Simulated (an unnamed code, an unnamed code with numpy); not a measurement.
# HfO2: Seebeck coefficient, 900 K against p-type doping, fitted and tested on a withheld row

System: HfO2, 4 Hf and 8 O in the cell, space group P2_1/c. Cell as run: a = 5.097, b = 5.177, c = 5.271 Å, angles 90.0, 99.6, 90.0°, 12 atoms. From the study “HfO2: band edges, effective masses and transport”.

Method: DFT PBEsol, scalar-relativistic, plane waves, PAW; PAW set soft_1 (unnamed code). Settings shared by all rows: cutoff 600 eV. Semilocal functionals usually give gaps that are too small, and light masses that are too light along with them. Spin–orbit coupling is left out, which can shift and split bands of the heavier elements.

Boltzmann transport in rigid bands with a constant relaxation time, without phonon drag. Mean of the diagonal.

Results; the value marked ? is withheld:

```tsv
p-type doping (cm⁻³)	Seebeck coefficient, 900 K (μV/K)
1.000e17	1022.2
1.000e18	823.7
3.000e18	729.1
1.000e19	625.4
3.000e19	530.8
1.000e20	?
3.000e20	333.6
1.000e21	231.7
```

Fit the rows given and predict the Seebeck coefficient, 900 K at p-type doping = 1.000e20 cm⁻³.

**Law.** For a non-degenerate semiconductor the Seebeck coefficient moves by (k/e) ln 10 = 198 μV/K for each decade of carriers, a straight line in log10 n. Only rows with |S| over 200 μV/K (a picked bound, near the onset of degeneracy) and past any maximum of |S| are used. In symbols, S = c0 + c1 log10 n, with Seebeck coefficient, 900 K in μV/K.

**Fit.** Least squares on 7 rows: the means are 19.0616 for log10 n and 613.786 for the value; the sums about the means are Sxx = 11.656 and Sxy = -2304.64. So c1 = Sxy/Sxx = -197.721 and c0 = 613.786 − c1 × 19.0616 = 4382.65.

```tsv
p-type doping (cm⁻³)	log10 n	computed	fit	computed − fit
1.000e17	17	1022.2	1021.39	0.81
1.000e18	18	823.7	823.67	0.03
3.000e18	18.477	729.1	729.36	-0.26
1.000e19	19	625.4	625.95	-0.55
3.000e19	19.477	530.8	531.64	-0.84
3.000e20	20.477	333.6	333.92	-0.32
1.000e21	21	231.7	230.51	1.19
```

The slope is -198 μV/K a decade, 100 % of the non-degenerate 198.

**Prediction.** At p-type doping = 1.000e20 cm⁻³, log10 n = 20, so the law predicts 428.23 μV/K. The computed value is 427.4 μV/K, 0.83 below the prediction (0.2 % of it). The row lies between fitted rows, so this is an interpolation. The miss is about equal to the rms residual of the fit, 0.68.

Measured cost of this study's runs, whether or not they are used above (unnamed code, PBEsol, HfO2, 12 atoms, k-mesh 4×4×4, cutoff 600 eV), all on 4 threads of Arm Neoverse V1, shared host:

| run | dense mesh | runs | wall time |
| --- | --- | --- | --- |
| SCF | – | 1 | 14 s |
| cell relaxation | – | 2 | 40 s to 1.7 min each |
| SCF, dense-mesh levels and bands, from a saved state | 8×6×6 | 1 | 51 s |
| SCF and states at listed k-points, from a saved state | – | 3 | 15 to 76 s each |

Each time is that of one step. Some steps read the files of earlier runs, which need not all be listed here.

[Launcher and loader lines and one remark on files are left out of these logs.]

[Logs are printed without paths, hosts, clocks, repeated set-up lines and the standing remarks that a program may print on its own settings, such as how far it seeks lower states.]

[Hosts, paths, dates, database ids (printed as entryN), source tags and the programs' standing remarks are cut or masked in the printed files.]
